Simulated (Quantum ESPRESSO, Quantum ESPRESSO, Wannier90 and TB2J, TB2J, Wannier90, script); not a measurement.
## MnHg: do exchange couplings predict the energies of magnetic orders?

Aim: exchange couplings of MnHg from a Wannier model, and a test of them on the energies of other orders.

Method: PBE, plane waves, collinear spins, in Quantum ESPRESSO, Wannier90 and TB2J.

Report form: the programs' logs are mostly left out.

## 1. The starting structure

Symmetry: P4/mmm, No. 123, tetragonal system. Conventional cell: a = 3.288 Å, b = 3.288 Å, c = 3.313 Å, α = 90.00°, β = 90.00°, γ = 90.00°. Nearest to Mn lie 8 Hg at 2.85 Å. Hg has 8 Mn at 2.85 Å nearest. Farther neighbours are not listed.

Structure file:

```cif
data_structure
_symmetry_space_group_name_H-M 'P 1'
_symmetry_Int_Tables_number 1
_cell_length_a 3.2880
_cell_length_b 3.2880
_cell_length_c 3.3130
_cell_angle_alpha 90.000
_cell_angle_beta 90.000
_cell_angle_gamma 90.000
_cell_volume 35.82
loop_
_atom_site_label
_atom_site_type_symbol
_atom_site_fract_x
_atom_site_fract_y
_atom_site_fract_z
_atom_site_occupancy
Mn1 Mn 0.50000 0.50000 0.50000 1
Hg2 Hg 0.00000 0.00000 0.00000 1
```

The cell is taken from the Crystallography Open Database. 

## 2. Collinear state

Isotropic couplings come from the two spin channels of a collinear state, so this run has no spin–orbit coupling. It also sets the energy scale for the windows.

Starting order: parallel moments.

Contents of scf.in:

```
&control
  calculation = 'scf', prefix = 'w', outdir = './tmp', pseudo_dir = './pseudo'
/
&system
  ibrav = 0, nat = 2, ntyp = 2
  ecutwfc = 82
  occupations = 'smearing', smearing = 'fd', degauss = 0.003675
  nbnd = 29
  nspin = 2
  starting_magnetization(1) = 0.350
/
&electrons
  conv_thr = 1e-09, mixing_beta = 0.4, mixing_mode = 'plain', electron_maxstep = 100
/
CELL_PARAMETERS angstrom
 3.28800000 0.00000000 0.00000000
 0.00000000 3.28800000 0.00000000
 0.00000000 0.00000000 3.31300000
ATOMIC_SPECIES
 Mn 1.0 Mn.upf
 Hg 1.0 Hg.upf
ATOMIC_POSITIONS crystal
 Mn 0.50000000 0.50000000 0.50000000
 Hg 0.00000000 0.00000000 0.00000000
K_POINTS automatic
 6 6 6 0 0 0
```

The run is started by

```
OMP_NUM_THREADS=1 mpirun -n 4 pw.x -nk 4 -in scf.in > scf.out
```

Elapsed: 28 s, on 4 MPI ranks of Arm Neoverse V1, shared host.

Numbers from this step:

```
Fermi energy           : 16.72 eV
magnetization          : 3.92 μB
absolute magnetization : 4.17 μB
```

Spin moment in the sphere by atom:

```
atom  spin moment in the sphere (μB)
 Mn1                            3.89
 Hg2                           -0.02
```

The run ends ferromagnetic, in the typed pattern.

## 3. Non-self-consistent run

This interface needs every point of a uniform mesh, without symmetry, and many empty states for the outer window.

Contents of nscf.in:

```
&control
  calculation = 'nscf', prefix = 'w', outdir = './tmp', pseudo_dir = './pseudo', verbosity = 'low'
/
&system
  ibrav = 0, nat = 2, ntyp = 2
  ecutwfc = 82
  occupations = 'smearing', smearing = 'fd', degauss = 0.003675
  nbnd = 46
  nspin = 2
  starting_magnetization(1) = 0.350
  nosym = .true., noinv = .true.
/
&electrons
  conv_thr = 1e-09, mixing_beta = 0.4, mixing_mode = 'plain', electron_maxstep = 100, diago_full_acc = .true.
/
CELL_PARAMETERS angstrom
 3.28800000 0.00000000 0.00000000
 0.00000000 3.28800000 0.00000000
 0.00000000 0.00000000 3.31300000
ATOMIC_SPECIES
 Mn 1.0 Mn.upf
 Hg 1.0 Hg.upf
ATOMIC_POSITIONS crystal
 Mn 0.50000000 0.50000000 0.50000000
 Hg 0.00000000 0.00000000 0.00000000
K_POINTS crystal
64
 0.0000000000 0.0000000000 0.0000000000 0.01562500
 0.0000000000 0.0000000000 0.2500000000 0.01562500
 0.0000000000 0.0000000000 0.5000000000 0.01562500
 ... (the rest of the uniform mesh)
```

The run is started by

```
OMP_NUM_THREADS=1 mpirun -n 4 pw.x -nk 4 -in nscf.in > nscf.out
```

Elapsed: 47 s, on 4 MPI ranks; 3.1 min of CPU time.

## 4. The interface to Wannier90, spin up

Overlaps and projections are written for Wannier90; the same call with spin_component = 'down' serves the other channel.

Contents of pw2wan.in:

```
&inputpp
  outdir = './tmp', prefix = 'w', seedname = 'w_up'
  write_mmn = .true., write_amn = .true., spin_component = 'up'
/
```

The run is started by

```
OMP_NUM_THREADS=1 mpirun -n 4 pw2wannier90.x -in pw2wan.in > pw2wannier90_up.out
```

It took 12 s on 4 MPI ranks; 49 s of CPU time.

## 5. Wannier90, spin up

The subspace is chosen for smoothness across the zone with the frozen states kept; with no localisation steps the functions are the projections of the trial orbitals on that subspace.

Contents of w_up.win:

```
num_wann = 18
num_bands = 38
exclude_bands = 1-8
dis_win_max = 52.52
dis_froz_max = 19.72
dis_num_iter = 100
dis_conv_tol = 1e-7
dis_mix_ratio = 0.8
num_iter = 0
conv_tol = 1e-6
conv_window = 4
num_print_cycles = 50
guiding_centres = true
write_hr = true
write_xyz = true
begin projections
f=0.500000,0.500000,0.500000:s;p;d
f=0.000000,0.000000,0.000000:s;p;d
end projections
begin unit_cell_cart
ang
 3.28800000 0.00000000 0.00000000
 0.00000000 3.28800000 0.00000000
 0.00000000 0.00000000 3.31300000
end unit_cell_cart
begin atoms_frac
Mn 0.50000000 0.50000000 0.50000000
Hg 0.00000000 0.00000000 0.00000000
end atoms_frac
mp_grid = 4 4 4
begin kpoints
 0.0000000000 0.0000000000 0.0000000000
 0.0000000000 0.0000000000 0.2500000000
 0.0000000000 0.0000000000 0.5000000000
 ... (the rest of the uniform mesh)
end kpoints
```

The run is started by

```
OMP_NUM_THREADS=1 mpirun -n 4 wannier90.x w_up > wannier90_up.out
```

Read from the output:

| Quantity | Value |
| --- | --- |
| gauge-invariant spread | 12.60 Å² |
| diagonal spread | 0 Å² |
| off-diagonal spread | 9.277 Å² |
| total spread | 21.88 Å² |

Interpolated by postw90 (geninterp) along a path through the zone, the model misses the run's bands near the Fermi energy by 34 meV r.m.s. (75 meV at most).

## 6. Wannier90, spin down

w_dn.win is the same file as w_up.win; the overlaps are those of the other spin channel.

The run is started by

```
OMP_NUM_THREADS=1 mpirun -n 4 wannier90.x w_dn > wannier90_dn.out
```

Read from the output:

| Property | Result |
| --- | --- |
| gauge-invariant spread | 12.96 Å² |
| diagonal spread | 0 Å² |
| off-diagonal spread | 9.561 Å² |
| total spread | 22.52 Å² |

Interpolated by postw90 (geninterp) along a path through the zone, the model misses the run's bands near the Fermi energy by 9 meV r.m.s. (42 meV at most).

## 7. Couplings by TB2J, mesh 7×7×7

TB2J builds Green's functions from the two spin models and rotates the on-site exchange splitting of each magnetic atom.

The run is started by

```
OMP_NUM_THREADS=1 wann2J.py --posfile POSCAR --efermi 16.7224 --kmesh 7 7 7 --elements Mn --prefix_up w_up --prefix_down w_dn --emin -11.1 --nz 60 --rcut 8 --np 1 --output_path TB2J_results > tb2j.out
```

The first shells (meV; mean, least and largest); the sums below use all pairs:

| pair | distance (Å) | pairs | mean | least | largest |
| --- | --- | --- | --- | --- | --- |
| Mn-Mn | 3.288 | 4 | -8.56 | -8.56 | -8.56 |
| Mn-Mn | 3.313 | 2 | -7.75 | -7.75 | -7.75 |
| Mn-Mn | 4.650 | 4 | 5.70 | 5.69 | 5.71 |
| Mn-Mn | 4.668 | 8 | 5.78 | 5.77 | 5.79 |
| Mn-Mn | 5.709 | 8 | -4.48 | -4.52 | -4.46 |
| Mn-Mn | 6.576 | 4 | 0.558 | 0.558 | 0.558 |
| Mn-Mn | 6.626 | 2 | 0.542 | 0.542 | 0.542 |

## 8. Order with parallel moments +

Each order is converged on its own, with no rigid moments, to test what the couplings predict.

Contents of order.in:

```
&control
  calculation = 'scf', prefix = 'w', outdir = './tmp', pseudo_dir = './pseudo'
/
&system
  ibrav = 0, nat = 2, ntyp = 2
  ecutwfc = 82
  occupations = 'smearing', smearing = 'fd', degauss = 0.003675
  nspin = 2
  starting_magnetization(1) = 0.350
/
&electrons
  conv_thr = 1e-07, mixing_beta = 0.25, mixing_mode = 'local-TF', electron_maxstep = 100
/
CELL_PARAMETERS angstrom
 3.28800000 0.00000000 0.00000000
 0.00000000 3.28800000 0.00000000
 0.00000000 0.00000000 3.31300000
ATOMIC_SPECIES
 Mn 1.0 Mn.upf
 Hg 1.0 Hg.upf
ATOMIC_POSITIONS crystal
 Mn 0.50000000 0.50000000 0.50000000
 Hg 0.00000000 0.00000000 0.00000000
K_POINTS automatic
 9 9 9 0 0 0
```

The run is started by

```
OMP_NUM_THREADS=1 mpirun -n 4 pw.x -nk 4 -in order.in > order.out
```

The job ended after 33 s (4 MPI ranks).

The typed signs were kept, and the largest moment is 3.87 μB.

## 9. Order antiferro q=(1/2,1/2,0) +−

The next order is run with the same settings on a mesh of roughly like spacing.

Contents of order.in:

```
&control
  calculation = 'scf', prefix = 'w', outdir = './tmp', pseudo_dir = './pseudo'
/
&system
  ibrav = 0, nat = 4, ntyp = 3
  ecutwfc = 82
  occupations = 'smearing', smearing = 'fd', degauss = 0.003675
  nspin = 2
  starting_magnetization(1) = 0.350
  starting_magnetization(2) = -0.350
/
&electrons
  conv_thr = 1e-07, mixing_beta = 0.25, mixing_mode = 'local-TF', electron_maxstep = 100
/
CELL_PARAMETERS angstrom
 6.57600000 0.00000000 0.00000000
 3.28800000 3.28800000 0.00000000
 0.00000000 0.00000000 3.31300000
ATOMIC_SPECIES
 Mn1 1.0 Mn.upf
 Mn2 1.0 Mn.upf
 Hg 1.0 Hg.upf
ATOMIC_POSITIONS crystal
 Mn1 0.00000000 0.50000000 0.50000000
 Mn2 0.50000000 0.50000000 0.50000000
 Hg 0.00000000 0.00000000 0.00000000
 Hg 0.50000000 0.00000000 0.00000000
K_POINTS automatic
 9 9 9 0 0 0
```

Run time: 3 min. Hardware: 4 MPI ranks; 12 min of CPU time.

The typed signs were kept, and the largest moment is 3.92 μB.

## 10. Order antiferro q=(1/2,1/2,1/2) +−

This run holds the same structure in another cell (c 3.313 → 4.668 Å, α 90.0 → 60.1°, β 90.0 → 45.2°).

Edit order.in of step 9 so:

```diff
@@ -17,3 +17,3 @@
  3.28800000 3.28800000 0.00000000
- 0.00000000 0.00000000 3.31300000
+ 3.28800000 0.00000000 3.31300000
 ATOMIC_SPECIES
@@ -23,4 +23,4 @@
 ATOMIC_POSITIONS crystal
- Mn1 0.00000000 0.50000000 0.50000000
- Mn2 0.50000000 0.50000000 0.50000000
+ Mn1 0.75000000 0.50000000 0.50000000
+ Mn2 0.25000000 0.50000000 0.50000000
  Hg 0.00000000 0.00000000 0.00000000
```

Elapsed: 4 min, on 4 MPI ranks.

The typed signs were kept, and the largest moment is 3.92 μB.

## 11. Prediction against energy

With E = −Σ J e·e over ordered pairs, the couplings give each order's energy by summing J times the product of the signs. Wavevectors q are fractions of the reciprocal vectors of the primitive cell. Both columns are counted from the first order, in meV a magnetic atom.

| order | largest moment (μB) | self-consistent | from the couplings |
| --- | --- | --- | --- |
| ferro + | 3.87 | 0.0 | 0.0 |
| antiferro q=(1/2,1/2,0) +− | 3.92 | 53.7 | 23.9 |
| antiferro q=(1/2,1/2,1/2) +− | 3.92 | -99.1 | -170.6 |

## 12. Summary of results

| Property | Result |
| --- | --- |
| energy of antiferro q=(1/2,1/2,0) +− above the first order | 53.7 meV self-consistent, 23.9 meV from the couplings |
| energy of antiferro q=(1/2,1/2,1/2) +− above the first order | -99.1 meV self-consistent, -170.6 meV from the couplings |

For antiferro q=(1/2,1/2,0) +− the couplings predict 23.9 meV and the self-consistent runs give 53.7 meV, a ratio of 0.44. For antiferro q=(1/2,1/2,1/2) +− the couplings predict -170.6 meV and the self-consistent runs give -99.1 meV, a ratio of 1.72. Of the orders run, antiferro q=(1/2,1/2,1/2) +− lies lowest. The couplings were taken on one mesh alone. The couplings reach to 7.4 Å, describe small rotations about one state, and rest on the on-site splitting alone; TB2J also has known faults with misplaced Wannier centres. Other orders than these were not tried.

[Logs and program files are shortened in this print: banners, set-up blocks, solver, clock and traceback lines can be left out without a mark of their own.]

[Logs are printed without paths, hosts, clocks, repeated set-up lines and the standing remarks that a program may print on its own settings, such as how far it seeks lower states.]

[Hosts, paths, dates, database ids (printed as entryN), source tags and the programs' standing remarks are cut or masked in the printed files.]

[Where a cell is said to come from a database of computed structures, the database is the Materials Project.]

[Lattice constants of own cells that a recipe calls measured were typed without a cited source.]

[This study's Quantum ESPRESSO runs used version 7.5.]
